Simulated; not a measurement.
# ZnSe (Stilleite, F-43m) under biaxial strain in the (111) plane

Aim: how do the optical modes of ZnSe (Stilleite, F-43m) shift and split under this strain?

Main program and level: unnamed code; DFT PBE, scalar-relativistic, plane waves, PAW; PAW set soft_1.

## Step 1: The structure

It takes space group F-43m (No. 216, cubic). Conventional cell: a = 5.668 Å, b = 5.668 Å, c = 5.668 Å, α = 90.00°, β = 90.00°, γ = 90.00°. Nearest to Zn lie 4 Se at 2.45 Å. Se has 4 Zn at 2.45 Å nearest. Farther neighbours and most contacts between anions are not listed.

Coordinates:

```cif
data_structure
_symmetry_space_group_name_H-M 'P 1'
_symmetry_Int_Tables_number 1
_cell_length_a 4.0076
_cell_length_b 4.0076
_cell_length_c 4.0076
_cell_angle_alpha 60.000
_cell_angle_beta 60.000
_cell_angle_gamma 60.000
_cell_volume 45.51
loop_
_atom_site_label
_atom_site_type_symbol
_atom_site_fract_x
_atom_site_fract_y
_atom_site_fract_z
_atom_site_occupancy
Zn1 Zn 0.00000 0.00000 0.00000 1
Se2 Se 0.75000 0.75000 0.75000 1
```

## Step 2: Relaxation

Harmonic phonons are second derivatives at a point where the forces vanish, and they are wanted at zero stress, so atoms and cell are relaxed first.

Contents of input.yaml:

```yaml
crystal:
  lattice:
    - [0.0, 2.8338, 2.8338]
    - [2.8338, 0.0, 2.8338]
    - [2.8338, 2.8338, 0.0]
  atoms:
    - { symbol: Zn, position: [0.0, 0.0, 0.0] }
    - { symbol: Se, position: [0.75, 0.75, 0.75] }
kpoints:
  mp_grid: { grid: [8, 8, 8] }
hamiltonian:
  xc: pbe
  pseudopotentials: { kind: paw, paw: { folder: soft_1 } }
scf:
  occupations: { method: gaussian, width: 0.02 }
output:
  forces: true
  stress: true
  eigenvalues: true
  write_density: true
  write_potential: true
  elf: true
  volumetric_format: npy
relax:
  adjacent_minimum: "off"
  f_tol: 0.005
  max_steps: 80
  cell: { stress_tol: 0.05 }
```

Run with:

```
$ dft run input.yaml --threads 4 --pin off --max-ram 10240MiB --backend cpu --events-out ev --progress --plain --runs-dir out
```

Numbers of over 12 decimals in the logs are rounded to 6 here.

Output:

```text
Engine: dft, x86_64-unknown-linux-gnu
Pseudopotentials: kind: paw
Pseudopotential: Zn, paw, valence charge 12, recommended cutoff 420 eV (normal), soft_1/Zn.paw
Pseudopotential: Se, paw, valence charge 16, recommended cutoff 420 eV (normal), soft_1/Se.paw
Functional definition: PBE
  parameter kappa = 0.804
  parameter beta = 0.066725
  exchange = pbe_x(kappa = kappa, mu = beta*pi^2/3)
  correlation = pbe_c(beta = beta)
Crystal: 2 atoms, lattice volume = 45.513 Å³
Basis set: ecut = 420 eV, 893 PW (Γ), exchange–correlation on 54×54×54 points (8 copies of the dense FFT grid, shifted against one another)
Bands: 18, of which v1, the nominal top of the filled ones, is band 14 counted from 1 (13 counted from 0)
Symmetry: 24 space group operations
Space group: F-43m (ITA 216), of the structure as read, at distance tolerance 3.6e-5 Å
k-points: 29 of 512 (time reversal used)
Non-local potential: Zn, projectors of the file, l = 0: 2, l = 1: 2, l = 2: 3, l = 3: 1
Non-local potential: Se, projectors of the file, l = 0: 2, l = 1: 2, l = 2: 3, l = 3: 1
PAW form: soft (Blöchl's): semilocal exchange-correlation on the pseudo side does not see the compensation charge
PAW one-centre angular grid: Zn, 590 points (default); XC on 64 Gauss nodes
PAW one-centre angular grid: Se, 590 points (default); XC on 64 Gauss nodes
Initial density: superposition of atomic densities (chi_scale 0.1, normalization cell, long waves kept (reshape's long-wave potential 0.00 eV rms))
Initial wavefunctions: pseudopotential atomic-orbital guess
Functional: x = pbe(κ = 0.804, μ = 0.219515), c = pbe(β = 0.066725)
SCF iter   1: F=—  HF=-8789.872802 eV  |F-HF|=—  |Δ(HF+E_count)|=         —  Δρ=6.16e-2  dr2=1.06e0  ethr=3.10e-3  ⟨swp⟩=6.2  Hψ=2843  notcnv=0
preconditioner: auto → none  [insulator: Δε(μ)=1.156 eV  Ē_g=12.790 eV  σ=0.020 eV  W_gap=1.00  n_scr=14 (ndim 8)  ℏωp=23.4 eV  f_vac=0.060  D(μ)=0.00/eV (n_scr^D=0)  ε∞_Penn≈4.3]
SCF iter   2: F=—  HF=-8789.629472 eV  |F-HF|=—  |Δ(HF+E_count)|=   2.43e-1  Δρ=2.57e-2  dr2=1.99e-1  ethr=3.10e-3  ⟨swp⟩=3.0  Hψ=1208  notcnv=0
SCF iter   3: F=—  HF=-8789.542984 eV  |F-HF|=—  |Δ(HF+E_count)|=   8.65e-2  Δρ=1.23e-2  dr2=3.65e-2  ethr=7.12e-4  ⟨swp⟩=2.1  Hψ=1104  notcnv=0
SCF iter   4: F=—  HF=-8789.537417 eV  |F-HF|=—  |Δ(HF+E_count)|=   5.57e-3  Δρ=2.80e-3  dr2=2.07e-3  ethr=1.30e-4  ⟨swp⟩=2.0  Hψ=1104  notcnv=0
SCF iter   5: F=—  HF=-8789.537706 eV  |F-HF|=—  |Δ(HF+E_count)|=   2.89e-4  Δρ=1.03e-3  dr2=3.13e-4  ethr=7.38e-6  ⟨swp⟩=2.0  Hψ=899  notcnv=0
SCF iter   6: F=—  HF=-8789.537788 eV  |F-HF|=—  |Δ(HF+E_count)|=   8.19e-5  Δρ=7.90e-5  dr2=2.18e-6  ethr=1.12e-6  ⟨swp⟩=2.0  Hψ=940  notcnv=0
SCF iter   7: F=—  HF=-8789.537789 eV  |F-HF|=—  |Δ(HF+E_count)|=   5.53e-7  Δρ=3.62e-5  dr2=5.31e-7  ethr=7.80e-9  ⟨swp⟩=2.0  Hψ=928  notcnv=0
SCF iter   8: F=-8789.537788 eV  HF=-8789.537788 eV  |F-HF|=3.81e-8  |Δ(HF+E_count)|=   1.33e-7  Δρ=1.39e-5  dr2=4.77e-8  ethr=3.57e-10  ⟨swp⟩=6.1  Hψ=3560  notcnv=0
SCF 1 converged in 8 iterations: F = -8789.537788 eV  dr2 = 4.77e-8
  greatest PAW one-centre occupation: 1.000 electrons in one spin orbital (limit 2), on the Se atom at site 1 (counted from 0), in its partial waves of l = 2
relax step   1: F+E_penalty+E_count = -8789.53778842 eV  Δ(F+E_penalty+E_count) = +0.000e0 eV  max|allowed force component| = 1.093e-16 eV/Å  Δτ_max = 0.0000 Å  P = +2.105 GPa  Ω = 45.513 Å³  (8 SCF iters, dr2 threshold 1.00e-7 eV, accepted)
Crystal: 2 atoms, lattice volume = 46.675 Å³
Basis set: ecut = 420 eV, 941 PW (Γ), exchange–correlation on 54×54×54 points (8 copies of the dense FFT grid, shifted against one another)
Initial density: handed on by an earlier stage of this run
Initial wavefunctions: those handed on with the density
iter 1 solved again at ethr=1.50e-6 eV; its pass at ethr=3.10e-3 eV (dr2=4.20e-4 eV) is discarded
SCF iter   1: F=—  HF=-8789.546819 eV  |F-HF|=—  |Δ(HF+E_count)|=         —  Δρ=8.24e-4  dr2=4.10e-4  ethr=1.50e-6  ⟨swp⟩=2.0  Hψ=3567  notcnv=0
preconditioner: auto → none  [insulator: Δε(μ)=1.192 eV  Ē_g=11.781 eV  σ=0.020 eV  W_gap=1.00  n_scr=14 (ndim 8)  ℏωp=23.1 eV  f_vac=0.127  D(μ)=0.00/eV (n_scr^D=0)  ε∞_Penn≈4.8]
SCF iter   2: F=—  HF=-8789.546750 eV  |F-HF|=—  |Δ(HF+E_count)|=   6.83e-5  Δρ=4.64e-4  dr2=6.81e-5  ethr=1.46e-6  ⟨swp⟩=2.0  Hψ=794  notcnv=0
SCF iter   3: F=—  HF=-8789.546755 eV  |F-HF|=—  |Δ(HF+E_count)|=   4.32e-6  Δρ=2.39e-4  dr2=2.21e-5  ethr=2.43e-7  ⟨swp⟩=2.0  Hψ=754  notcnv=0
SCF iter   4: F=—  HF=-8789.546751 eV  |F-HF|=—  |Δ(HF+E_count)|=   3.17e-6  Δρ=7.86e-5  dr2=1.43e-6  ethr=7.90e-8  ⟨swp⟩=2.0  Hψ=754  notcnv=0
SCF iter   5: F=-8789.546752 eV  HF=-8789.546752 eV  |F-HF|=3.52e-8  |Δ(HF+E_count)|=   2.97e-7  Δρ=1.70e-5  dr2=1.03e-7  ethr=7.14e-10  ⟨swp⟩=6.9  Hψ=3505  notcnv=0
SCF 2 converged in 5 iterations: F = -8789.546752 eV  dr2 = 1.03e-7
relax step   2: F+E_penalty+E_count = -8789.54675182 eV  Δ(F+E_penalty+E_count) = -8.963e-3 eV  max|allowed force component| = 5.349e-17 eV/Å  Δτ_max = 0.0000 Å  P = +0.531 GPa  Ω = 46.675 Å³  energy of the carried Pulay correction = -4.627e-4 eV  (5 SCF iters, dr2 threshold 2.00e-7 eV, accepted)
Crystal: 2 atoms, lattice volume = 47.080 Å³
iter 1 solved again at ethr=2.70e-7 eV; its pass at ethr=3.10e-3 eV (dr2=7.56e-5 eV) is discarded
SCF iter   1: F=—  HF=-8789.547303 eV  |F-HF|=—  |Δ(HF+E_count)|=         —  Δρ=2.79e-4  dr2=4.76e-5  ethr=2.70e-7  ⟨swp⟩=3.1  Hψ=3259  notcnv=0
preconditioner: auto → none  [insulator: Δε(μ)=1.153 eV  Ē_g=11.746 eV  σ=0.020 eV  W_gap=1.00  n_scr=14 (ndim 8)  ℏωp=23.0 eV  f_vac=0.127  D(μ)=0.00/eV (n_scr^D=0)  ε∞_Penn≈4.8]
SCF iter   2: F=—  HF=-8789.547300 eV  |F-HF|=—  |Δ(HF+E_count)|=   3.55e-6  Δρ=1.63e-4  dr2=8.30e-6  ethr=1.70e-7  ⟨swp⟩=2.0  Hψ=694  notcnv=0
SCF iter   3: F=—  HF=-8789.547300 eV  |F-HF|=—  |Δ(HF+E_count)|=   5.61e-7  Δρ=7.91e-5  dr2=2.53e-6  ethr=2.97e-8  ⟨swp⟩=2.0  Hψ=754  notcnv=0
SCF iter   4: F=-8789.547300 eV  HF=-8789.547300 eV  |F-HF|=4.26e-8  |Δ(HF+E_count)|=   1.94e-7  Δρ=2.78e-5  dr2=1.79e-7  ethr=7.14e-10  ⟨swp⟩=6.9  Hψ=3651  notcnv=0
SCF 3 converged in 4 iterations: F = -8789.547300 eV  dr2 = 1.79e-7
relax step   3: F+E_penalty+E_count = -8789.54730020 eV  Δ(F+E_penalty+E_count) = -5.484e-4 eV  max|allowed force component| = 5.580e-17 eV/Å  Δτ_max = 0.0000 Å  P = +0.031 GPa  Ω = 47.080 Å³  energy of the carried Pulay correction = -6.195e-4 eV  (4 SCF iters, dr2 threshold 2.00e-7 eV, accepted)
Basis set: ecut = 420 eV, 941 PW (Γ), exchange–correlation on 60×60×60 points (8 copies of the dense FFT grid, shifted against one another)
Initial wavefunctions: pseudopotential atomic-orbital guess (no wavefunctions were taken with the density)
iter 1 solved again at ethr=1.30e-7 eV; its pass at ethr=3.10e-3 eV (dr2=3.65e-5 eV) is discarded
SCF iter   1: F=—  HF=-8789.537978 eV  |F-HF|=—  |Δ(HF+E_count)|=         —  Δρ=8.39e-4  dr2=1.60e-5  ethr=1.30e-7  ⟨swp⟩=3.0  Hψ=4334  notcnv=0
preconditioner: auto → none  [insulator: Δε(μ)=1.158 eV  Ē_g=11.755 eV  σ=0.020 eV  W_gap=1.00  n_scr=14 (ndim 8)  ℏωp=23.0 eV  f_vac=0.129  D(μ)=0.00/eV (n_scr^D=0)  ε∞_Penn≈4.8]
SCF iter   2: F=—  HF=-8789.545335 eV  |F-HF|=—  |Δ(HF+E_count)|=   7.36e-3  Δρ=4.19e-4  dr2=3.74e-6  ethr=5.72e-8  ⟨swp⟩=2.0  Hψ=877  notcnv=0
SCF iter   3: F=—  HF=-8789.547592 eV  |F-HF|=—  |Δ(HF+E_count)|=   2.26e-3  Δρ=1.47e-4  dr2=6.23e-7  ethr=1.34e-8  ⟨swp⟩=2.0  Hψ=859  notcnv=0
SCF iter   4: F=—  HF=-8789.547891 eV  |F-HF|=—  |Δ(HF+E_count)|=   2.99e-4  Δρ=3.10e-5  dr2=1.22e-7  ethr=2.23e-9  ⟨swp⟩=2.4  Hψ=891  notcnv=0
SCF iter   5: F=—  HF=-8789.547899 eV  |F-HF|=—  |Δ(HF+E_count)|=   8.77e-6  Δρ=1.43e-5  dr2=5.26e-8  ethr=4.37e-10  ⟨swp⟩=2.0  Hψ=782  notcnv=0
SCF iter   6: F=—  HF=-8789.547899 eV  |F-HF|=—  |Δ(HF+E_count)|=   2.50e-8  Δρ=2.48e-6  dr2=1.06e-9  ethr=1.88e-10  ⟨swp⟩=2.0  Hψ=734  notcnv=0
SCF iter   7: F=—  HF=-8789.547899 eV  |F-HF|=—  |Δ(HF+E_count)|=   4.94e-8  Δρ=5.83e-7  dr2=5.92e-11  ethr=3.80e-12  ⟨swp⟩=2.0  Hψ=782  notcnv=0
SCF iter   8: F=-8789.547899 eV  HF=-8789.547899 eV  |F-HF|=1.64e-11  |Δ(HF+E_count)|=   3.67e-9  Δρ=1.03e-7  dr2=8.73e-12  ethr=1.00e-12  ⟨swp⟩=6.0  Hψ=2319  notcnv=0
SCF 4 converged in 8 iterations: F = -8789.547899 eV  dr2 = 8.73e-12
relax step   4: F+E_penalty+E_count = -8789.54789938 eV  Δ(F+E_penalty+E_count) = -5.992e-4 eV  max|allowed force component| = 4.510e-17 eV/Å  Δτ_max = 0.0000 Å  P = +0.029 GPa  Ω = 47.080 Å³  stress off target by 2.88e-2 GPa  SCF on the basis re-selected at this cell (its energy is not comparable with the rows above)  (8 SCF iters)
basis re-selected at this cell: Δ(F+E_penalty+E_count) = -5.992e-4 eV, ΔP = -0.002 GPa vs the last step (what re-selecting the basis moved, of the pressure what is left beyond the Pulay correction that the steps carried, after the strain that the cell walked since its last selection, with what the two solves' SCF thresholds leave and, on support functions, any second-order correction that the steps lacked; it is no measure of the basis error at this ecutwfc). The dense FFT grid was sized anew with the basis: this SCF ran on 30×30×30 points, the steps before it on 27×27×27, so part of this shift can come from that change (see relax.cell in the input reference). [rest of the remark cut]
SCF converged after 8 iterations
Free energy (F): -8789.547899 eV
Harris-Foulkes:  -8789.547899 eV  (|F-HF|=1.64e-11)
Internal energy: -8789.547899 eV  (E = F + TS)
E sigma→0 (E₀):  -8789.547899 eV
Fermi energy:    6.669973 eV
--- Per-component energies (eV) ---
  E_band       = -398.135080
  E_kinetic    = 257.385905
  E_local      = -4890.697316  (includes V_loc(G=0)·N_el)
  E_nonlocal   = 466.264029
  E_hartree    = 2259.346393
  E_xc         = -163.119555
  E_vxc        = -140.837957  (∫ρ·V_xc dr)
  E_paw        = -4028.304619  (= ΣΔE_a)
  E_vpaw       = -608.942093  (= ΣTr[D̂ρ^β])
  E_aug_tail   = -0.000621  (compensation charges beyond the density's cutoff)
  E_ewald      = -2690.422114
  E_smearing   = -0.000000  (= −TS)
  E_closure    = -0.000000  (closes the sum)
  Σ components = -8789.547899   (vs F -8789.547899, Δ=0.00e0)
--- Forces (eV/Å), atoms counted from 1 ---
  atom   1  Zn    -0.00000000     0.00000000     0.00000000
  atom   2  Se     0.00000000    -0.00000000    -0.00000000
  max |Σ_I F_I| component: 8.56e-17 eV/Å
--- Stress (GPa, compression-positive) ---
        0.028788       0.000000       0.000000
        0.000000       0.028788       0.000000
        0.000000       0.000000       0.028788
  P = ⅓ Tr σ = 0.0288 GPa (0.288 kbar)
--- Band table (eV; the first three rows and the last of 29) ---
  k-point 0: bands = [... 10 lower, 0.0092, 6.0942, 6.0942, 6.0942, 7.2454, 11.9113, 11.9113, 11.9113]
  k-point 1: bands = [... 10 lower, 0.0080, 4.7983, 5.9515, 5.9515, 8.2398, 11.8267, 12.1537, 12.1537]
  k-point 2: bands = [... 10 lower, 0.0094, 3.1344, 5.6451, 5.6451, 8.7493, 12.5218, 12.5218, 12.5605]
  k-point 28: bands = [... 10 lower, 0.2833, 1.5714, 3.4699, 3.5867, 11.4819, 11.5777, 12.9862, 13.8100]
--- Relaxed structure (3 steps of the walk, 3 accepted, 1 SCFs on fresh bases) ---
  F+E_penalty+E_count = -8789.54789938 eV   max|allowed force component| = 4.510e-17 eV/Å   (the final SCF, on the basis selected at the relaxed cell)
  cell:  # Å, volume = 47.0798 Å³
    - [0, 2.865947, 2.865947]
    - [2.865947, 0, 2.865947]
    - [2.865947, 2.865947, 0]
  atoms:
    - { symbol: Zn, position: [0, 0, 0] }
    - { symbol: Se, position: [0.750000, 0.750000, 0.750000] }
```

Wall time 9.2 s (4 threads of AMD EPYC (Zen 3), shared host); peak memory 0.4 GiB; 22 s of CPU time.

Step by step:

| step | energy less that of the first step (eV) | largest force component (eV/Å) | pressure (GPa) | volume (Å³) |
| --- | --- | --- | --- | --- |
| 1 | 0.0000 | 0.0000 | 2.11 | 45.51 |
| 2 | -0.0090 | 0.0000 | 0.53 | 46.67 |
| 3 | -0.0095 | 0.0000 | 0.03 | 47.08 |
| 4* | -0.0101 | 0.0000 | 0.03 | 47.08 |

Relaxation steps marked * repeat the geometry before them on a plane-wave basis chosen anew for their cell, so energy and pressure can jump there.

The run keeps the 24 symmetry operations that it works with, so distortions that break them were not tested.

| conventional cell, symmetrised | before | after | change |
| --- | --- | --- | --- |
| a (Å) | 5.668 | 5.732 | +1.1 % |
| b (Å) | 5.668 | 5.732 | +1.1 % |
| c (Å) | 5.668 | 5.732 | +1.1 % |
| volume (Å³/atom) | 22.76 | 23.54 | +3.4 % |

The relaxed structure:

```
Zn Se
1.0
     0.00000    2.86595    2.86595
     2.86595    0.00000    2.86595
     2.86595    2.86595    0.00000
Zn Se
1 1
Direct
  0.00000 0.00000 0.00000
  0.75000 0.75000 0.75000
```

This step gave:

```
pressure          : 0.02879 GPa
gap on the k-mesh : 1.151 eV
volume per atom   : 23.54 Å³
```

Electrostatic potential energy in the ac plane of a cell with a along [110], b along [-110] and c along [001] of the cube at fractional y = 0.000, with atoms of Zn and Se within 0.2 Å of it. With pseudopotentials it is smooth inside the atoms' cores, unlike the true potential.

Values in eV, 9 rows by 16 columns, each cell a mean:
```
-42 -17   7  10  10   8  -5 -38 -42 -17   7  10  10   8  -5 -38
  0   6   9  10  11  10   8   2   0   6   9  10  11  10   8   2
 10  10  11  11  11  11  10  10  10  10  11  11  11  11  10  10
 11  11  11  10  10  11  11  11  11  11  11  10  10  11  11  11
 11  11  10   8   8   9  11  11  11  11  10   8   8   9  11  11
 11   9   2  -7  -7  -3   8  11  11   9   2  -7  -7  -3   8  11
  9   7  -7   5  10  -9   4   9   9   7  -7   5  10  -9   4   9
-10   1  -2  -7  -4  -6   3  -7 -10   1  -2  -7  -4  -6   3  -7
-47 -23   5   5   4   6  -9 -44 -47 -23   5   5   4   6  -9 -44
```
Columns run along a (8.1 Å; values clipped at the 3rd and 97th percentile), rows up along c (5.7 Å), edges of the conventional cell, whose origin can differ from the input's. Atoms in or near the plane, at fractional coordinates: Zn at (0.50, 0.00), Zn at (0.00, 0.00), Se at (0.75, 0.25), Se at (0.25, 0.25).

Valence density in the ac plane of a cell with a along [110], b along [-110] and c along [001] of the cube at fractional y = 0.000, with atoms of Zn and Se within 0.2 Å of it. It is the smooth field of the valence electrons, not physical close to the nuclei.

Ten steps, logarithmic in the rise over the least value, from '_' (0 e/Å³) to '@' (43 e/Å³), each cell a mean:
```
%%++..____________..++%%##--..__________..--##
--::..____________..::----..______________..--
..____________________....__________________..
______________________________________________
______________________________________________
______________________________________________
______________________________________________
______________________________________________
__________....__________________......________
______....::::....____________..::::::..______
______..--****--..__________..::++**++::..____
____..::++@@@@++::..________..--##@@##--..____
____..::==%%%%==::..________..--**%%**--..____
::......::====::......::......::--==--::......
**--................--**++::..............::++
@@**::..________..::**@@%%--..__________..--%%
```
Columns run along a (8.1 Å), rows up along c (5.7 Å), edges of the conventional cell, whose origin can differ from the input's. Atoms in or near the plane, at fractional coordinates: Zn at (0.50, 0.00), Zn at (0.00, 0.00), Se at (0.75, 0.25), Se at (0.25, 0.25).

ELF in the ac plane of a cell with a along [110], b along [-110] and c along [001] of the cube at fractional y = 0.000, with atoms of Zn and Se within 0.2 Å of it. It is the smooth field of the valence electrons, not physical close to the nuclei.

Ten even steps from '0' (0.00) to '9' (0.80), each cell a mean:
```
00122332210001223332210
11211001121011211011211
12110000112111100000111
11100000011111100000111
10000000000110000000001
00000000000000000000000
00001111000000001110000
00023553100000124542100
00257887520001468886310
01589999851003689998630
03798668873015897579851
14897227984126984148962
23798348973225995369952
12499889942113799899731
01269999621001489998310
00136776310001247774200
```
Columns run along a (8.1 Å), rows up along c (5.7 Å), edges of the conventional cell, whose origin can differ from the input's. Atoms in or near the plane, at fractional coordinates: Zn at (0.50, 0.00), Zn at (0.00, 0.00), Se at (0.75, 0.25), Se at (0.25, 0.25).

In this step the volume went from 22.76 to 23.54 Å³/atom.

## Step 3: Tight relaxation

A first tight relaxation and response on 8×8×8 k points, not shown, drew a warning on the mesh, so the tight relaxation is repeated on 12×12×12 points.

Contents of input.yaml:

```yaml
crystal:
  lattice:
    - [0.0, 2.8663145182, 2.8663145182]
    - [2.8663145182, 0.0, 2.8663145182]
    - [2.8663145182, 2.8663145182, 0.0]
  atoms:
    - { symbol: Zn, position: [0.0, 0.0, 0.0] }
    - { symbol: Se, position: [0.75, 0.75, 0.75] }
kpoints:
  mp_grid: { grid: [12, 12, 12] }
hamiltonian:
  xc: pbe
  pseudopotentials: { kind: paw, paw: { folder: soft_1 } }
scf:
  occupations: { method: fixed }
output:
  forces: true
  stress: true
  eigenvalues: true
relax:
  adjacent_minimum: "off"
  f_tol: 0.001
  max_steps: 60
  cell: { stress_tol: 0.01 }
```

Output:

```text
[...]
Crystal: 2 atoms, lattice volume = 47.098 Å³
Basis set: ecut = 420 eV, 941 PW (Γ), exchange–correlation on 60×60×60 points (8 copies of the dense FFT grid, shifted against one another)
Bands: 18, of which v1, the nominal top of the filled ones, is band 14 counted from 1 (13 counted from 0)
Symmetry: 24 space group operations
[...]
k-points: 72 of 1728 (time reversal used)
[...]
k-point 71: bands = [... 10 lower, 0.2790, 1.5679, 3.4660, 3.5829, 11.4747, 11.5723, 12.9802, 13.8046]
--- Relaxed structure (1 steps of the walk, 1 accepted, 1 SCFs on fresh bases) ---
[...]
cell:  # Å, volume = 47.0979 Å³
    - [0.0, 2.8663145182, 2.8663145182]
    - [2.8663145182, 0.0, 2.8663145182]
    - [2.8663145182, 2.8663145182, 0.0]
  atoms:
    - { symbol: Zn, position: [0.0, 0.0, 0.0] }
    - { symbol: Se, position: [0.750000, 0.750000, 0.750000] }
[key lines of the parts left out:]
SCF converged after 6 iterations
Free energy (F): -8789.548652 eV
Fermi energy:    6.088519 eV
P = ⅓ Tr σ = 0.0071 GPa (0.071 kbar)
```

Wall time 7.6 s (4 threads); peak memory 0.44 GiB.

Little changed from the start: no atom moved by 0.005 Å and no cell edge by 0.1 %.

This step gave:

```
pressure          : 0.007079 GPa
gap on the k-mesh : 1.150 eV
volume per atom   : 23.55 Å³
```

The forces vanish by symmetry and the pressure is 0.007 GPa, within the tolerances set. The cell now holds 23.55 Å³/atom.

(Continued in part 2 of 3.)

[Logs are printed without paths, hosts, clocks, repeated set-up lines and the standing remarks that a program may print on its own settings, such as how far it seeks lower states.]

[Hosts, paths, dates, database ids (printed as entryN), source tags and the programs' standing remarks are cut or masked in the printed files.]
